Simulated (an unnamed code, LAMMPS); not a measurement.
**How settings change the result for liquid 1,3,5-triphenylbenzene at 473 K (84 atoms)**

One fixed geometry of liquid 1,3,5-triphenylbenzene at 473 K (84 atoms) is solved on a ladder of settings. A setting counts as converged where the r.m.s. difference of forces stays under 1 % of the r.m.s. force.

Main program and level: unnamed code; Kohn-Sham DFT, PBE+D4, PAW (set soft_2), plane waves.

**What experiment says.** Mo K-alpha wide-angle X-ray scattering in transmission on the liquid in a heated cell, with the C-H distance assigned from a maximum of the differential radial distribution function (“X-ray diffraction study of structure and molecular correlations in   liquid 1,3,5triphenylbenzene at 473 K”, 2019, arxiv:1908.02165): nearest C–H distance 1.1 Å at 473 K; nearest C–C distance 1.38 Å at 473 K.

This is a report of a sequence of runs, with most program output left out.

## Step 1: Set-up

The cell holds 84 atoms: 48 C and 36 H. Its edges and angles: a = 9.960 Å, b = 9.960 Å, c = 9.960 Å, α = 90.0°, β = 90.0°, γ = 90.0°. 2 1,3,5-triphenylbenzene placed at random, at 1.03 g/cm³; overlaps pushed apart, then 10 ps at 573 K with MMFF94 bonds, angles, torsions, charges and radii (Halgren, J. Comput. Chem. 17, 490 (1996)) in harmonic and 12-6 forms. Snapshot after 20 ps at 473 K and fixed volume.

Limits known from the start: The network of contacts between molecules at the start is that of the classical potential that made the cell, and needn't be the one that DFT or experiment would give. The density was typed from a rule of thumb and may lie off the real one at this temperature. Only the Γ point is sampled in the main run, in a cell whose shortest periodic width is 10 Å.

## Step 2: How the cell was made

A classical potential makes the cell.

This step: classical MD, MMFF94 bonds, angles, torsions, charges and radii (Halgren, J. Comput. Chem. 17, 490 (1996)) in harmonic and 12-6 forms (LAMMPS 22 Jul 2025 - Update 4).

in.lmp reads:

```
# liquid 1,3,5-triphenylbenzene
units real
atom_style full
boundary p p p
bond_style harmonic
angle_style harmonic
dihedral_style opls
improper_style harmonic
special_bonds lj 0 0 0.5 coul 0 0 0.75
read_data data.lmp
neigh_modify delay 0 every 1 check yes one 4000
comm_modify cutoff 12.0
timestep 0.5
thermo_style custom step time temp pe press density
thermo_modify norm yes
# push overlapping molecules apart
pair_style soft 2.6
pair_coeff * * 0.0
variable a equal ramp(1,60)
fix ad all adapt 1 pair soft a * * v_a
velocity all create 573 80838 mom yes dist gaussian
fix lim all nve/limit 0.03
fix lan all langevin 573 573 50 80839 zero yes
thermo 1000
run 3000 post no
unfix ad
pair_style lj/cut/coul/long 9.0
pair_modify mix arithmetic tail yes
pair_coeff 1 1 0.0678 3.5860   # C
pair_coeff 2 2 0.0216 2.5400   # H
kspace_style pppm 1.0e-4
thermo 100
minimize 1e-5 1e-3 300 3000
reset_timestep 0
# [... 14 lines left out ...]
compute msd all msd com yes
thermo 5000
fix md all nvt temp 473 473 100
run 20000 post no
print "== T473: mean square displacement over the hold $(c_msd[4]:%.2f) A^2"
unfix md
uncompute msd
write_dump all custom T473.dump id type xs ys zs modify sort id
```

Launch:

```
> lmp -in in.lmp -log none -nocite
```

The input also reads data.lmp (atoms, bonds and types; not printed here).

## Step 3: Plane-wave single point

The first run fixes the reference, at a cutoff of 420 eV.

input.yaml reads:

```yaml
crystal:
  lattice:
    - [9.95972, 0.0, 0.0]
    - [0.0, 9.95972, 0.0]
    - [0.0, 0.0, 9.95972]
  atoms:
    - { symbol: C, position: [0.09287, 0.05782, 0.83815] }
    - { symbol: C, position: [0.1587, 0.17194, 0.78192] }
    - { symbol: C, position: [0.15014, 0.28962, 0.84827] }
    - { symbol: C, position: [0.09386, 0.30164, 0.97508] }
    - { symbol: C, position: [0.03266, 0.18879, 0.02235] }
    - { symbol: C, position: [0.01731, 0.06785, 0.95548] }
    - { symbol: C, position: [0.95028, 0.94997, 0.01156] }
    - { symbol: C, position: [0.91226, 0.9403, 0.14074] }
[... 72 atom lines left out ...]
    - { symbol: H, position: [0.18694, 0.81365, 0.52689] }
    - { symbol: H, position: [0.30274, 0.64423, 0.67609] }
    - { symbol: H, position: [0.45708, 0.4854, 0.57389] }
    - { symbol: H, position: [0.36786, 0.36032, 0.19688] }
kpoints:
  mp_grid: { grid: [1, 1, 1] }
hamiltonian:
  xc: pbe
  dispersion: d4
scf:
  occupations: { method: gaussian, width: 0.025 }
output:
  forces: true
  stress: true
  populations: intrinsic
  dos:
    method: { smearing: { sigma: 0.1 } }
    de: 0.1
    projected: { site_lists: { C: [C], H: [H] } }
  eigenvalues: true
  write_density: true
  write_potential: true
  volumetric_format: npy
  elf: true
```

Launch:

```
> dft run input.yaml --threads 4 --pin off --max-ram 8192MiB --backend cpu --events-out ev --progress --plain --runs-dir out
```

It took 8.1 s on 4 threads of Arm Neoverse V2, shared host; peak memory 0.93 GiB.

The program notes that the exchange-correlation potential is rough where the density is thin.

Read from the output:

```
free energy                                      : -12616.6322 eV
free energy per atom                             : -150.1980 eV/atom
SCF cycles                                       : 9
pressure                                         : 3.587 GPa
r.m.s. force component                           : 1.323 eV/Å
longest force                                    : 5.682 eV/Å
Fermi energy                                     : 1.351 eV
gap (highest filled to lowest empty level) : 3.277 eV
```

The r.m.s. force component of 1.3 eV/Å and the pressure of 3.6 GPa set the scale for the differences below.

## Step 4: Dispersion D3(BJ)

One dispersion term is swapped for another; the reference holds D4. Such a term doesn't depend on the density, so the levels stay.

This step: Kohn-Sham DFT, PBE+D3(BJ), PAW (set soft_2), plane waves (unnamed code).

input.yaml, the sections that differ from step 3:

```yaml
hamiltonian:
  xc: pbe
  dispersion: d3bj
output:
  forces: true
  stress: true
  populations: true
  dos:
    method: { smearing: { sigma: 0.15 } }
    de: 0.1
    projected: { site_lists: { C: [C], H: [H] } }
  eigenvalues: true
# crystal, kpoints, scf: as in step 3
```

Elapsed: 6.5 s, on 4 threads; peak memory 0.93 GiB; 24 s of CPU time.

Forces differ from the reference by 13 meV/Å r.m.s., 0.97 % of their size; the pressure by +0.12 GPa.

## Step 5: Support functions medium

The cell is solved in localised support functions.

This step: Kohn-Sham DFT, PBE+D4, PAW (set soft_2), localised support functions (medium) (unnamed code).

input.yaml, the sections that differ from step 4:

```yaml
hamiltonian:
  xc: pbe
  dispersion: d4
scf:
  occupations: { method: gaussian, width: 0.025 }
  eigensolver: { kind: { support_functions: { accuracy: medium } } }
  max_iter: 150
output:
  forces: true
  stress: true
  populations: true
  dos:
    method: { smearing: { sigma: 0.1 } }
    de: 0.1
    projected: { site_lists: { C: [C], H: [H] } }
  eigenvalues: true
# crystal, kpoints: as in step 4
```

Wall time 57 s (4 threads); peak memory 1.5 GiB.

The program notes that the band table was not solved further than the SCF left it and it switched symmetry off.

Keys that differ from the reference: support_functions.accuracy = "medium" and scf.max_iter = 150.

Forces differ from the reference by 4.4 meV/Å r.m.s., 0.33 % of their size, within a tolerance of 1 %; the energy by -3.5 meV/atom and the pressure by -0.023 GPa. It took 57 s and 12 cycles; the reference's time can't be set against it, since the two runs asked for unlike analyses.

## Step 6: Functional RPBE+D4

This functional strengthens the gradient correction of exchange, which tends to weaken binding against PBE. Besides, the parameters of the dispersion term change with the functional.

This step: Kohn-Sham DFT, RPBE+D4, PAW (set soft_2), plane waves (unnamed code).

input.yaml, the sections that differ from step 5:

```yaml
hamiltonian:
  xc: rpbe
  dispersion: d4
scf:
  occupations: { method: gaussian, width: 0.025 }
output:
  forces: true
  stress: true
  populations: true
  dos:
    method: { smearing: { sigma: 0.08 } }
    de: 0.1
    projected: { site_lists: { C: [C], H: [H] } }
  eigenvalues: true
# crystal, kpoints: as in step 5
```

The job ended after 7.9 s (4 threads; peak memory 0.93 GiB).

Forces differ from the reference by 68 meV/Å r.m.s., 5.1 % of their size; the pressure by +0.45 GPa and the gap by +0.023 eV.

## Step 7: K-mesh 2×2×2

A denser mesh tests the sampling of the Brillouin zone.

This step: Kohn-Sham DFT, PBE+D4, PAW (set soft_2), plane waves (unnamed code).

input.yaml, the sections that differ from step 6:

```yaml
kpoints:
  mp_grid: { grid: [2, 2, 2] }
hamiltonian:
  xc: pbe
  dispersion: d4
output:
  forces: true
  stress: true
  populations: true
  dos:
    method: { smearing: { sigma: 0.15 } }
    de: 0.1
    projected: { site_lists: { C: [C], H: [H] } }
  eigenvalues: true
# crystal, scf: as in step 6
```

Elapsed: 54 s, on 4 threads; peak memory 4.1 GiB.

Forces differ from the reference by 11 meV/Å r.m.s., 0.81 % of their size, within a tolerance of 1 %; the energy by -0.16 meV/atom and the gap by -0.062 eV. It took 54 s and 9 cycles; the reference's time can't be set against it, since the two runs asked for unlike analyses.

## Step 8: A changed input

The input is spoilt on purpose; the run shows how that looks.

input.yaml, the sections that differ from step 7:

```yaml
kpoints:
  mp_grid: { grid: [1, 1, 1] }
scf:
  occupations: { method: fermi_dirac, width: 0.3 }
  n_extra_bands: 0
  max_iter: 100
output:
  forces: true
# crystal, hamiltonian: as in step 7
```

Elapsed: 0.04 s, on 4 threads; peak memory 0.064 GiB.

The run ended with an error.

The program's message: “Error: inconsistent input (scf.n_extra_bands, scf.occupations.method): n_bands = 114 leaves no empty band above the 114 bands per channel that the deck's 228 electrons occupy, and the occupations sear …”

The fault in the input: too few bands (scf.n_extra_bands = 0, scf.occupations.method = "fermi_dirac" and scf.occupations.width = 0.3). The fix is to take out scf.n_extra_bands.

## Step 9: Another setting: hamiltonian.xc = "r2scan"

The meta-GGA r2SCAN uses the kinetic energy density as well as the density and its gradient. Changed here: hamiltonian.xc = "r2scan".

This step: Kohn-Sham DFT, r2SCAN+D4, PAW (set soft_2), plane waves (unnamed code).

input.yaml, the sections that differ from step 8:

```yaml
hamiltonian:
  xc: r2scan
  dispersion: d4
scf:
  occupations: { method: gaussian, width: 0.025 }
output:
  forces: true
  stress: true
  populations: true
  dos:
    method: { smearing: { sigma: 0.1 } }
    de: 0.1
    projected: { site_lists: { C: [C], H: [H] } }
  eigenvalues: true
# crystal, kpoints: as in step 8
```

The job ended after 26 s (4 threads; peak memory 2.3 GiB).

Forces differ from the reference by 106 meV/Å r.m.s., 8.0 % of their size; the pressure by -1.5 GPa and the gap by +0.23 eV. It took 26 s and 10 cycles; the reference's time can't be set against it, since the two runs asked for unlike analyses.

## Step 10: All settings compared

Differences are against the plane-wave reference (Kohn-Sham DFT, PBE+D4, PAW (set soft_2), plane waves), whose r.m.s. force component is 1.32 eV/Å. Energies are set beside the reference only for runs with its functional, potentials and electron count. Times are for 4 threads of Arm Neoverse V2, shared host. The reference's time includes ELF and grids, which some other runs skip.

```
                      run  Δ force, r.m.s. (meV/Å)  share of r.m.s. force (%)  Δ energy (meV/atom)  Δ pressure (GPa)  Δ gap (eV)  cycles   time  host memory (GiB)
                reference                        -                          -                    -                 -           -       9  8.1 s               0.93
        dispersion D3(BJ)                     12.9                      0.973                    -             0.116           0       9  6.5 s               0.93
 support functions medium                     4.42                      0.334                -3.46           -0.0234     -2.0e-4      12   57 s                1.5
       functional RPBE+D4                     67.9                       5.13                    -             0.447      0.0233       9  7.9 s               0.93
             k-mesh 2×2×2                     10.8                      0.812               -0.159            8.0e-4     -0.0617       9   54 s                4.1
hamiltonian.xc = "r2scan"                      106                       7.99                    -             -1.54       0.231      10   26 s                2.3
```

## Step 11: What the reference run shows

The comparisons rest on this run, so its electronic structure is set out here.

Length of the force by element:

| element | coordination | atoms | mean length of the force (eV/Å) | spread | least | most |
| --- | --- | --- | --- | --- | --- | --- |
| C | all | 48 | 2.54 | 1.19 | 0.568 | 5.68 |
| H | all | 36 | 1.04 | 0.852 | 0.198 | 4.65 |

Intrinsic-atomic-orbital charges by element:

| element | coordination | atoms | mean charge (e) | spread | least | most |
| --- | --- | --- | --- | --- | --- | --- |
| C | all | 48 | -0.136 | 0.0826 | -0.217 | 0.019 |
| H | all | 36 | 0.181 | 0.0125 | 0.162 | 0.220 |

States in the cell by windows of 1 eV, zero at the Fermi level; the larger projections on atomic orbitals stand beside the total:

| from (eV) | to (eV) | total | C p | H s | C s |
| --- | --- | --- | --- | --- | --- |
| -14 | -13 | 5.5 | 1.8 | 0.5 | 3.1 |
| -13 | -12 | 3.1 | 1.7 | 0.3 | 1.0 |
| -12 | -11 | 15.6 | 8.6 | 1.8 | 4.8 |
| -11 | -10 | 12.0 | 7.0 | 1.6 | 3.2 |
| -10 | -9 | 6.5 | 4.5 | 1.2 | 0.6 |
| -9 | -8 | 12.2 | 8.1 | 2.8 | 1.1 |
| -8 | -7 | 22.2 | 16.2 | 3.5 | 2.1 |
| -7 | -6 | 26.8 | 20.4 | 5.1 | 0.8 |
| -6 | -5 | 20.9 | 18.0 | 2.5 | 0.3 |
| -5 | -4 | 22.3 | 17.2 | 4.7 | 0.2 |
| -4 | -3 | 11.4 | 9.8 | 1.4 | 0.1 |
| -3 | -2 | 19.0 | 18.7 | 0.1 | 0.1 |
| -2 | -1 | 8.0 | 7.9 | 0.0 | 0.1 |
| -1 | 1 | 0.0 | 0.0 | 0.0 | 0.0 |
| 1 | 2 | 5.9 | 5.5 | 0.1 | 0.1 |
| 2 | 3 | 18.5 | 15.4 | 1.0 | 0.4 |
| 3 | 4 | 11.9 | 8.5 | 1.0 | 0.5 |
| 4 | 5 | 11.8 | 1.8 | 3.5 | 1.2 |

Between -19 and -14 eV lie 42 more states.

The levels nearest the highest filled one (over half full), pooled over k-points and spins:

| level less the highest filled one (eV) | occupation |
| --- | --- |
| -0.571 | 2 |
| -0.496 | 2 |
| -0.263 | 2 |
| -0.196 | 2 |
| -0.191 | 2 |
| 0 | 2 |
| 3.28 | 0 |
| 3.33 | 0 |
| 3.58 | 0 |
| 3.66 | 0 |
| 3.96 | 0 |
| 4.01 | 0 |

Electrostatic potential energy in the ab plane at fractional z = 0.387, with atoms of C and H within 0.2 Å of it. With pseudopotentials it is smooth inside the atoms' cores, unlike the true potential.

Values in eV, 13 rows by 16 columns, each cell a mean:
```
  5   5   5   5   5   5   5   5   5   4   0   2   4   4   5   5
  3   4   4   4   4   5   5   5   4  -6 -41 -27 -11 -10  -7   1
 -8   4   4  -2 -10   0   5   5   5  -1 -21 -12 -10 -21 -29 -19
  3   5   4 -13 -40 -10   3   5   5   5   4   5   4   1   0   2
  5   5   5   2  -4  -3  -2   1   5   5   5   5   5   5   5   5
  5   4   3   4   4  -5 -39 -28   1   4   3   2   4   4   1   3
 -2  -6 -28  -3   4  -1 -24 -19  -7 -10 -24  -6   4   3 -10 -16
-25 -46 -16   3   5   4   3  -4  -9 -21 -41 -10   1  -3 -30 -46
 -4 -17  -6   3   4   5   5   4   4   2  -3 -14 -14 -41 -30  -8
  1  -6  -8   2   4   5   5   5   5   5   3  -2  -4 -23 -18   0
 -3   0   3   4   5   5   5   5   6   6   5   5   3  -4 -22  -5
  2   3   5   5   5   5   5   5   5   6   5   5   4   1   0   2
  5   5   5   5   5   5   5   5   5   6   5   5   5   4   5   5
```
Columns run along a (10.0 Å; values clipped at the 3rd and 97th percentile), rows up along b (10.0 Å). Atoms in or near the plane, at fractional coordinates: C at (0.66, 0.85), H at (0.98, 0.79), C at (0.85, 0.32), C at (0.08, 0.40), C at (0.94, 0.42), C at (0.64, 0.43), C at (0.42, 0.54), H at (0.15, 0.49).

[end of part 1 of 2]

[Logs are printed without paths, hosts, clocks, repeated set-up lines and the standing remarks that a program may print on its own settings, such as how far it seeks lower states.]

[Hosts, paths, dates, database ids (printed as entryN), source tags and the programs' standing remarks are cut or masked in the printed files.]

[The MMFF94 radii named for the starting cell were scaled by 0.96; in molecules described by MMFF94, hydrogen bound to N, O or S took a small fixed 12-6 site in their place.]
